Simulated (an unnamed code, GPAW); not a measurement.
# Polarisability and absorbance of two-dimensional SnS, part 2 of 2

A sheet has no bulk dielectric constant, so the results for SnS are given per area. The cell is first relaxed with the unnamed code.

GPAW 26.7.0; DFT, PBE, plane-wave PAW (GPAW data sets), scalar-relativistic, RPA, optical limit.

So far: The starting structure; Relaxation.

## Step 3: Ground state

The self-consistent density comes first; it also tells whether there is a gap, which decides the occupations and the need for a Drude term.

This step: DFT, PBE, plane-wave PAW (GPAW data sets), scalar-relativistic, ground state (GPAW 26.7.0).

The cell differs from the one that the last finished run ended in (c 29.651 → 18.925 Å).

Input file gs.py:

```python
from ase import Atoms
from ase.dft.bandgap import bandgap
from gpaw import GPAW, PW, FermiDirac

atoms = Atoms(['Sn', 'Sn', 'S', 'S'],
              cell=[[4.34771507, 0.00000000, 0.00000000],
                    [0.00000000, 4.06197562, 0.00000000],
                    [0.00000000, 0.00000000, 18.92544000]],
              scaled_positions=[[0.00636829, 0.00000000, 0.57561320],
                                [0.50636829, 0.50000000, 0.42438680],
                                [0.09273171, 0.00000000, 0.44001970],
                                [0.59273171, 0.50000000, 0.55998030]],
              pbc=[True, True, False])
atoms.calc = GPAW(mode=PW(400), xc='PBE', kpts={'size': (5, 6, 1), 'gamma': True},
                  occupations=FermiDirac(0.05), maxiter=150, txt='gs.txt')
print('energy (eV)', atoms.get_potential_energy())
print('Fermi level (eV)', atoms.calc.get_fermi_level())
print('valence electrons', atoms.calc.get_number_of_electrons())
print('gap (eV)', bandgap(atoms.calc, output=None)[0])
print('direct gap (eV)', bandgap(atoms.calc, direct=True, output=None)[0])
atoms.calc.write('gs.gpw')
```

The run is started by

```sh
$ OMP_NUM_THREADS=1 python gs.py
```

Numbers of over 12 decimals in the logs are rounded to 6 here.

The program printed:

```text
__  _  _
 | _ |_)|_||  |
 |__||  | ||/\| - 26.7.0

Versions:
  Python: 3.12.14
  ASE:    3.29.0
  Numpy:  2.5.5
  Scipy:  1.18.1
  Libxc:  7.0.0

Input parameters:
  mode=PW(ecut=400.0),
  kpts=MonkhorstPack(size=(5, 6, 1), gamma=True),
  maxiter=150,
  occupations=Occupations(name='fermi-dirac', width=0.05, fixmagmom=False),
  xc=XC(name='PBE')

Diagonalizing LCAO Hamiltonian
Converting LCAO to pw mode
   .----------.
  /|          |
 * |          |
 | |          |
 | |          |
 | |          |
 | |          |
 | |          |
 | |          |
 | |          |
 | |          |
 | |     S    |
 Sn|          |
 | |          |
 | |    Sn    |
 |S|          |
 | |          |
 | |          |
 | |          |
 | |          |
 | |          |
 | |          |
 | |          |
 | .----------.
 |/          /
 *----------*

Atoms  # Å, Bohr magnetons
|   | symbol |        x |        y |         z |    initial magnetic moments |
| 0 |     Sn | 0.027688 | 0.000000 | 10.893733 | ( 0.0000,  0.0000,  0.0000) |
| 1 |     Sn | 2.201545 | 2.030988 |  8.031707 | ( 0.0000,  0.0000,  0.0000) |
| 2 |      S | 0.403171 | 0.000000 |  8.327566 | ( 0.0000,  0.0000,  0.0000) |
| 3 |      S | 2.577029 | 2.030988 | 10.597874 | ( 0.0000,  0.0000,  0.0000) |

Unit cell  # Å
| periodic |        x |        y |         z |   lengths |    angles |
|      yes | 4.347715 | 0.000000 |  0.000000 |  4.347715 | 90.000000 |
|      yes | 0.000000 | 4.061976 |  0.000000 |  4.061976 | 90.000000 |
|       no | 0.000000 | 0.000000 | 18.925440 | 18.925440 | 90.000000 |

Number of symmetries: 2
Symmetry operations  # r_c * U_cc + t_c -> r_c
|   | kind |            matrix            |
| 0 |  E   |  1, 0, 0,  0, 1, 0,  0, 0, 1 |
| 1 |  σ   |  1, 0, 0,  0,-1, 0,  0, 0, 1 |

BZ-sampling:
  Number of BZ points: 30
  Number of IBZ points: 12

  Monkhorst-Pack size: [5, 6, 1]
  Monkhorst-Pack shift: [0.0, 0.083333, 0.0]

K-points  # in reciprocal-cell coordinates
|     |                                coordinates |     weight |
|   0 | (  0.00000000,   0.00000000,   0.00000000) | 0.03333333 |
|   1 | (  0.00000000,   0.16666667,   0.00000000) | 0.06666667 |
|   2 | (  0.00000000,   0.33333333,   0.00000000) | 0.06666667 |
|   3 | (  0.00000000,   0.50000000,   0.00000000) | 0.03333333 |
|   4 | (  0.20000000,   0.00000000,   0.00000000) | 0.06666667 |
|   5 | (  0.20000000,   0.16666667,   0.00000000) | 0.13333333 |
|   6 | (  0.20000000,   0.33333333,   0.00000000) | 0.13333333 |
|   7 | (  0.20000000,   0.50000000,   0.00000000) | 0.06666667 |
|   8 | (  0.40000000,   0.00000000,   0.00000000) | 0.06666667 |
|   9 | (  0.40000000,   0.16666667,   0.00000000) | 0.13333333 |
| ... |                                            |            |
|  11 | (  0.40000000,   0.50000000,   0.00000000) | 0.06666667 |

Plane wave coefficients: 6102
Cutoff: 400.0 eV

Spin-components: 1 (collinear spins)
Bands:           26
Projectors:      22
Spin-degeneracy: 2
Datatype:        complex128

Parallelization:
  kpt:    1
  domain: 1
  band:   1

Density:
  Valence electrons: 40.0
  Components: 1
  Grid points: [21 20 90]
  Charge: 0.0  # |e|

Potential:
  Grid points: [21 20 90]

species:
  Sn:
    name:    Tin
    id:
    Z:       50.0
    valence: 14
    core:    36
    charge:  0.0  # [|e|]
    compensation charges:
      type: gauss
      rc: 0.38  # [Å]
      lmax: 2
    cutoffs:
      filter: 2.23  # [Å]
      core: 2.35  # [Å]
    projectors
    | kind |    occ | energy [eV] | rcut [Å] |
    |   5s |  2.000 |     -10.538 |    1.201 |
    |   5p |  2.000 |      -3.696 |    1.270 |
    |   4d | 10.000 |     -25.845 |    1.185 |
    |    s |        |      16.674 |    1.201 |
    |    p |        |      23.515 |    1.270 |
    |    d |        |       1.367 |    1.185 |

    Using partial waves for Sn as LCAO basis

  S:
    name:    Sulfur
    id:
    Z:       16.0
    valence: 6
    core:    10
    charge:  0.0  # [|e|]
    compensation charges:
      type: gauss
      rc: 0.24  # [Å]
      lmax: 2
    cutoffs:
      filter: 1.77  # [Å]
      core: 1.66  # [Å]
    projectors
    | kind |    occ | energy [eV] | rcut [Å] |
    |   3s |  2.000 |     -17.254 |    0.974 |
    |   3p |  4.000 |      -7.008 |    0.979 |
    |    s |        |       9.957 |    0.974 |
    |    p |        |      20.203 |    0.979 |
    |    d |        |       0.000 |    0.900 |

    Using partial waves for S as LCAO basis

Reference energy: -357736.626409  # eV

eigensolver:
  PPCG
  Converge bands: occupied
  niter=2

density mixing:
  MSR1-Mixer
  Pratt-step length: 0.05
  Maximum mixing coefficient: 0.75
  Old densities: 10
  SVD Regularization: 0.005
  Good broyden scale: 1.0
  Trust region scale: 1.0
  Backstep threshold: 4.0
  History deletion threshold: 6.0
  Fourier metric: weight=20.0, sigma=0.015

occupation numbers:
  Fermi-Dirac:
    width: 0.0500  # eV

poisson solver:
  ecut: 3200.0  # eV

xc functional:
  name: PBE with 2 nearest neighbor stencil

convergence criteria:
- Maximum [total energy] change in last 3 cyles: 0.0005 eV / valence electron
- Maximum integral of absolute [dens]ity change: 0.0001 electrons / valence electron
- Maximum integral of absolute [eigenst]ate change: 4e-08 eV^2 / valence electron
maximum number of iterations: 150

SCF iterations
|iter     |      energy | eigst |  dens |
|iter:   1||  -18.370244 | -0.06 |       |
|iter:   2||  -18.209004 | -1.60 | -1.18 |
|iter:   3||  -17.672076 | -1.61 | -1.23 |
|iter:   4||  -17.669781 | -2.51 | -1.73 |
|iter:   5||  -17.669036c| -3.11 | -2.13 |
|iter:   6||  -17.668769c| -3.97 | -2.52 |
|iter:   7||  -17.668808c| -5.12 | -3.28 |
|iter:   8||  -17.668812c| -6.17 | -3.78 |
|iter:   9||  -17.668811c| -6.37 | -4.09c|
|iter:  10||  -17.668810c| -7.26 | -4.31c|
|iter:  11||  -17.668810c| -7.82c| -5.14c|

Converged in 11 steps
Energy contributions relative to reference atoms: (reference = -357736.626409)

Energy contributions:
  Kinetic:          24.387757
  Coulomb:         -25.864041
  Zero:              0.250774
  External:          0.000000
  Xc:              -16.443299
  Entropy:          -0.000000
  Spinorbit:         0.000000
  ----------------------------
  Free energy:     -17.668810
  Extrapolated:    -17.668810

dipole moment: (-21.285073, -26.803220, 0.000019)  # |e|*Ang

Fermi level: -0.874
Eigenvalues  # (at kpt = [0.000, 0.000, 0.000])
| band index |      eig [eV] | occ [0-2] |
|          0 |       -22.611 |     2.000 |
|        ... |               |           |
|         12 |        -7.985 |     2.000 |
|         13 |        -6.043 |     2.000 |
|         14 |        -5.277 |     2.000 |
|         15 |        -4.758 |     2.000 |
|         16 |        -4.618 |     2.000 |
|         17 |        -3.366 |     2.000 |
|         18 |        -3.340 |     2.000 |
|         19 |        -1.827 |     2.000 |
|         20 |         0.044 |     0.000 |
|         21 |         1.667 |     0.000 |
|         22 |         2.090 |     0.000 |
|         23 |         2.356 |     0.000 |
|         24 |         2.920 |     0.000 |
|         25 |         3.229 |     0.000 |

Gap: 1.638 eV
Transition (v -> c):
  (s=0, k=8, n=19, [0.40, 0.00, 0.00]) -> (s=0, k=8, n=20, [0.40, 0.00, 0.00])
No difference between direct/indirect transitions
vacuum-level: 2.982  # V

--- standard output ---
energy (eV) -17.668810
Fermi level (eV) -0.874047
valence electrons 40.0
gap (eV) 1.637670
direct gap (eV) 1.637670
```

Numbers from this step:

- energy: -17.67 eV
- Fermi energy: -0.8740 eV
- gap on the k-mesh: 1.638 eV
- direct gap on the mesh: 1.638 eV
- electrons: 40

There is a gap, 1.64 eV on this mesh (points off the mesh can give less), so no carriers' term is needed.

## Step 4: Bands for the response

The response needs many more empty bands than the density does.

This step: DFT, PBE, plane-wave PAW (GPAW data sets), scalar-relativistic, bands at fixed density (GPAW 26.7.0).

Input file nscf.py:

```python
from ase.dft.bandgap import bandgap
from gpaw import GPAW, FermiDirac

calc = GPAW('gs.gpw').fixed_density(kpts={'size': (14, 14, 1), 'gamma': True}, nbands=46, convergence={'bands': 40},
                                    occupations=FermiDirac(0.001), txt='nscf.txt')
print('gap (eV)', bandgap(calc, output=None)[0])
print('direct gap (eV)', bandgap(calc, direct=True, output=None)[0])
calc.write('full.gpw', mode='all')
```

The run is started by

```sh
$ OMP_NUM_THREADS=1 python nscf.py
```

The program printed:

```text
Diagonalizing LCAO Hamiltonian
Converting LCAO to pw mode
convergence criteria:
- Maximum integral of absolute [eigenst]ate change: 4e-08 eV^2 / valence electron
maximum number of iterations: 150

SCF iterations
|iter     |      energy | eigst |  dens |
|iter:   1||             | +2.82 |       |
|iter:   2||             | +1.44 |       |
|iter:   3||             | +0.84 |       |
|iter:   4||             | -0.01 |       |
|iter:   5||             | -0.78 |       |
|iter:   6||             | -1.45 |       |
|iter:   7||             | -2.14 |       |
|iter:   8||             | -2.73 |       |
|iter:   9||             | -3.34 |       |
|iter:  10||             | -3.90 |       |
|iter:  11||             | -4.48 |       |
|iter:  12||             | -5.01 |       |
|iter:  13||             | -5.56 |       |
|iter:  14||             | -6.07 |       |
|iter:  15||             | -6.57 |       |
|iter:  16||             | -7.02 |       |
|iter:  17||             | -7.43c|       |
SCF steps: 17
  __  _  _
 | _ |_)|_||  |
 |__||  | ||/\| - 26.7.0

Versions:
  Python: 3.12.14
  ASE:    3.29.0
  Numpy:  2.5.5
  Scipy:  1.18.1
  Libxc:  7.0.0

Input parameters:
  mode=PW(ecut=400.0),
  convergence={'bands': 40},
  gpts=array([21, 20, 90]),
  kpts=MonkhorstPack(size=(14, 14, 1), gamma=True),
  maxiter=150,
  nbands=46,
  occupations=Occupations(name='fermi-dirac', width=0.001, fixmagmom=False),
  parallel={},
  xc=XC(name='PBE')

--- standard output ---
gap (eV) 1.549922
direct gap (eV) 1.713275
```

Numbers from this step:

```
gap on the k-mesh      : 1.550 eV
direct gap on the mesh : 1.713 eV
```

## Step 5: Dielectric function, RPA

Transitions between filled and empty bands, summed over the zone, give the optical response, so mesh, band count and broadening shape it.

The induced potential is part of this response.

This step: DFT, PBE, plane-wave PAW (GPAW data sets), scalar-relativistic, RPA, optical limit (GPAW 26.7.0).

Input file df.py:

```python
from gpaw.response.df import DielectricFunction

df = DielectricFunction('full.gpw', frequencies={'type': 'nonlinear', 'domega0': 0.03, 'omega2': 8},
                        ecut=50,
                        eta=0.1,
                        nbands=40,
                        truncation='2D',
                        txt='df.txt')
for direction in ['x', 'y', 'z']:
    df.get_polarizability(xc='RPA', direction=direction, filename=f'df_{direction}.csv')
```

The run is started by

```sh
$ OMP_NUM_THREADS=1 python df.py
```

The program printed:

```text
Using integrator: PointIntegrator
NonLinearFrequencyDescriptor(from 0.000 to 32.111 eV, 403 points)
Nonperiodic BCs:  [False False  True]
Using integrator: PointIntegrator
NonLinearFrequencyDescriptor(from 0.000 to 32.111 eV, 403 points)
Nonperiodic BCs:  [False False  True]

Calculating chi0 body with:
    Ground state adapter containing:
    Number of spins: 1
    Number of kpoints: 196
    Number of irreducible kpoints: 64
    Number of completely occupied states: 20
    Number of partially occupied states: 20

    Linear response parametrization:
    q_c: [0.0, 0.0, 0.0]
    Number of frequency points: 403
    Planewave cutoff: 50.0
    Number of bands: 40
    Number of planewaves: 281
    Broadening (eta): 0.1

Integrating chi0 body.

Symmetries of q_c:
    Direct symmetries (Uq -> q): 2
    Indirect symmetries (TUq -> q): 2
In total 4 allowed symmetries.

64 groups of equivalent kpoints. 67.346939% reduction.

Integral kind: spectral function

Calculating chi0 optical extensions with:
    Ground state adapter containing:
    Number of spins: 1
    Number of kpoints: 196
    Number of irreducible kpoints: 64
    Number of completely occupied states: 20
    Number of partially occupied states: 20

    Linear response parametrization:
    Number of frequency points: 403
    Planewave cutoff: 50.0
    Number of bands: 40
    Number of planewaves: 281
    Broadening (eta): 0.1
Integrating chi0 head and wings.

Symmetries of q_c:
    Direct symmetries (Uq -> q): 2
    Indirect symmetries (TUq -> q): 2
In total 4 allowed symmetries.

64 groups of equivalent kpoints. 67.346939% reduction.

Integral kind: spectral function wings
```

Numbers from this step:

| Item | Value |
| --- | --- |
| static polarisability along x | 5.045 Å |
| strongest absorbance peak | 3.568 eV |
| peak absorbance | 16.55 % |

Some rows of df_x.csv (energy; Re and Im without local fields; Re and Im with them):

```text
0.000000, 5.846496, 0.000000, 5.044791, 0.000000
0.273828, 5.897886, 0.038296, 5.087587, 0.031883
0.555532, 6.066949, 0.084585, 5.228273, 0.070340
0.845458, 6.399025, 0.151962, 5.504167, 0.126103
1.143969, 7.006775, 0.278891, 6.007724, 0.230639
1.451455, 8.255517, 0.692030, 7.038184, 0.568536
1.768324, 8.440956, 3.379865, 7.190123, 2.882139
2.095014, 9.357013, 5.022926, 7.975402, 4.013493
2.431988, 9.405147, 10.580350, 8.444977, 7.975516
2.779740, 2.514099, 6.931907, 2.164207, 6.217132
3.138794, 4.587262, 10.122326, 4.379088, 8.214311
3.509712, 0.200795, 9.820606, 1.174829, 8.600981
3.893091, -2.165575, 6.415165, -1.829766, 5.880702
4.289570, -1.669168, 5.552976, -1.322360, 4.924491
4.699832, -1.709567, 4.232244, -1.523303, 3.423302
5.124608, -2.170203, 3.346738, -1.720031, 2.981641
5.564682, -1.823862, 2.679730, -1.492101, 2.375241
6.020896, -1.324599, 2.197745, -1.081761, 1.879648
6.494155, -1.059779, 2.366007, -0.795562, 1.914560
```

Values under the direct gap are tails of Lorentzian lines. Table of absorbance of the free sheet by photon energy; read off at these points:

| photon energy (eV) | E ∥ x (%) | E ∥ y (%) |
| --- | --- | --- |
| 0.00 | 0 | 0 |
| 0.20 | 0.00295 | 0.00275 |
| 0.40 | 0.0122 | 0.0113 |
| 0.60 | 0.0296 | 0.0271 |
| 0.80 | 0.0589 | 0.0529 |
| 1.00 | 0.108 | 0.0939 |
| 1.20 | 0.200 | 0.162 |
| 1.40 | 0.415 | 0.287 |
| 1.60 | 1.32 | 0.572 |
| 1.80 | 2.96 | 1.71 |
| 2.00 | 4.06 | 4.14 |
| 2.20 | 6.04 | 6.53 |
| 2.40 | 9.58 | 9.92 |
| 2.51 | 13.3 | 14.1 |
| 2.55 | 13.2 | 14.2 |
| 2.60 | 12.7 | 13.7 |
| 2.80 | 9.55 | 10.2 |
| 3.00 | 9.93 | 11.1 |
| 3.20 | 15.2 | 15.5 |
| 3.34 | 13.9 | 16.4 |
| 3.40 | 14.4 | 16.1 |
| 3.55 | 16.5 | 14.2 |
| 3.60 | 16.4 | 13.8 |
| 3.80 | 13.7 | 15.0 |
| 4.00 | 11.8 | 14.7 |
| 4.20 | 10.7 | 11.5 |
| 4.33 | 11.9 | 10.7 |
| 4.40 | 11.4 | 10.7 |
| 4.60 | 8.99 | 9.90 |
| 4.80 | 9.11 | 11.2 |
| 5.00 | 9.40 | 10.8 |
| 5.20 | 8.44 | 8.79 |
| 5.40 | 8.08 | 8.42 |
| 5.60 | 7.63 | 8.27 |
| 5.80 | 7.08 | 7.09 |
| 6.00 | 6.67 | 7.44 |
| 6.20 | 6.86 | 8.69 |
| 6.40 | 7.08 | 8.68 |
| 6.60 | 7.72 | 8.55 |
| 6.80 | 9.28 | 9.70 |

The Im polarisability per area has structure finer than the step of the table below, so its rows give means over 0.25 eV, whole bins alone (the curve runs from 0 to 6.99 eV). Peaks (eV: height): E ∥ x 2.508: 9.68, 3.220: 9.01, 3.552: 8.83; E ∥ y 2.508: 10.3, 3.302: 9.37; E ∥ z 5.125: 0.0645, 6.125: 0.0930.

Values under the direct gap are tails of Lorentzian lines. Table of Im polarisability per area by photon energy; means over each step:

```csv
photon energy (eV),E ∥ x (Å),E ∥ y (Å),E ∥ z (Å)
0.25,0.0292,0.0272,1.4e-4
0.50,0.0624,0.0575,2.9e-4
0.75,0.106,0.0954,4.5e-4
1.00,0.173,0.149,6.1e-4
1.25,0.307,0.238,8.0e-4
1.50,0.804,0.430,0.00103
1.75,2.48,1.25,0.00133
2.00,3.26,3.26,0.00188
2.25,5.09,5.39,0.00369
2.50,8.64,9.21,0.00526
2.75,6.88,7.53,0.0101
3.00,6.17,6.85,0.0184
3.25,8.32,9.12,0.0213
3.50,8.37,7.94,0.0204
3.75,7.20,7.27,0.0208
4.00,5.27,6.50,0.0239
4.25,4.70,4.72,0.0299
4.50,3.92,4.04,0.0323
4.75,3.32,4.08,0.0400
5.00,3.18,3.68,0.0551
5.25,2.70,2.84,0.0527
5.50,2.46,2.65,0.0591
5.75,2.14,2.21,0.0840
6.00,1.89,2.10,0.0889
6.25,1.86,2.46,0.0904
6.50,1.93,2.22,0.0748
6.75,2.30,2.46,0.0642
```

The Re polarisability per area by photon energy:

| photon energy (eV) | E ∥ x (Å) | E ∥ y (Å) | E ∥ z (Å) |
| --- | --- | --- | --- |
| 0.00 | 5.04 | 5.15 | 0.399 |
| 0.25 | 5.08 | 5.19 | 0.399 |
| 0.50 | 5.19 | 5.29 | 0.400 |
| 0.75 | 5.40 | 5.48 | 0.401 |
| 1.00 | 5.73 | 5.77 | 0.402 |
| 1.25 | 6.28 | 6.23 | 0.404 |
| 1.50 | 7.30 | 6.99 | 0.406 |
| 1.75 | 7.40 | 8.39 | 0.409 |
| 2.00 | 8.16 | 8.93 | 0.413 |
| 2.25 | 8.16 | 8.97 | 0.418 |
| 2.50 | 6.46 | 7.48 | 0.422 |
| 2.75 | 2.10 | 2.26 | 0.429 |
| 3.00 | 4.45 | 4.50 | 0.432 |
| 3.25 | 2.03 | 2.75 | 0.428 |
| 3.50 | 1.26 | -0.169 | 0.430 |
| 3.75 | -1.85 | -0.353 | 0.437 |
| 4.00 | -2.02 | -1.80 | 0.444 |
| 4.25 | -1.16 | -2.01 | 0.450 |
| 4.50 | -2.19 | -1.73 | 0.452 |
| 4.75 | -1.58 | -1.39 | 0.466 |
| 5.00 | -1.39 | -2.00 | 0.470 |
| 5.25 | -1.62 | -1.81 | 0.455 |
| 5.50 | -1.49 | -1.58 | 0.482 |
| 5.75 | -1.43 | -1.59 | 0.480 |
| 6.00 | -1.11 | -0.962 | 0.467 |
| 6.25 | -0.958 | -0.961 | 0.455 |
| 6.50 | -0.790 | -1.23 | 0.449 |
| 6.75 | -0.792 | -1.31 | 0.474 |

## Step 6: Results

- static polarisability along x: 5.04 Å
- strongest absorbance peak: 3.57 eV
- peak absorbance: 16.5 %

**Reading.** At this level (PBE, RPA) the SnS sheet has a static in-plane polarisability of 5.04 Å and absorbs 6.7 % of green light at normal incidence (E ∥ x). In the base run the highest peak of the absorbance is 16.5 % of normally incident light, at 3.57 eV (E ∥ x, up to 7 eV). On the mesh the gap is 1.55 eV and the least direct gap 1.71 eV, so on this mesh the band edges lie at different points. Excitons and phonon-assisted transitions are missing; PBE gaps are as a rule too small, which pulls the onset down and the polarisability up. Spin-orbit coupling is left out although heavy atoms are present. The sum runs over mesh points, so small or evenly spaced maxima can still be ripples of the mesh. The curves end at 7 eV, about where the summed bands run out. GPAW gives the polarisability directly, with the Coulomb interaction cut off across the sheet. Besides steps told in other documents, this task had 1 run with a known fault of program or setting; those not told in a step above aren't shown.

[Machine, clock and banner lines and Python warnings are left out of the logs.]

[Logs are printed without paths, hosts, clocks, repeated set-up lines and the standing remarks that a program may print on its own settings, such as how far it seeks lower states.]

[Hosts, paths, dates, database ids (printed as entryN), source tags and the programs' standing remarks are cut or masked in the printed files.]
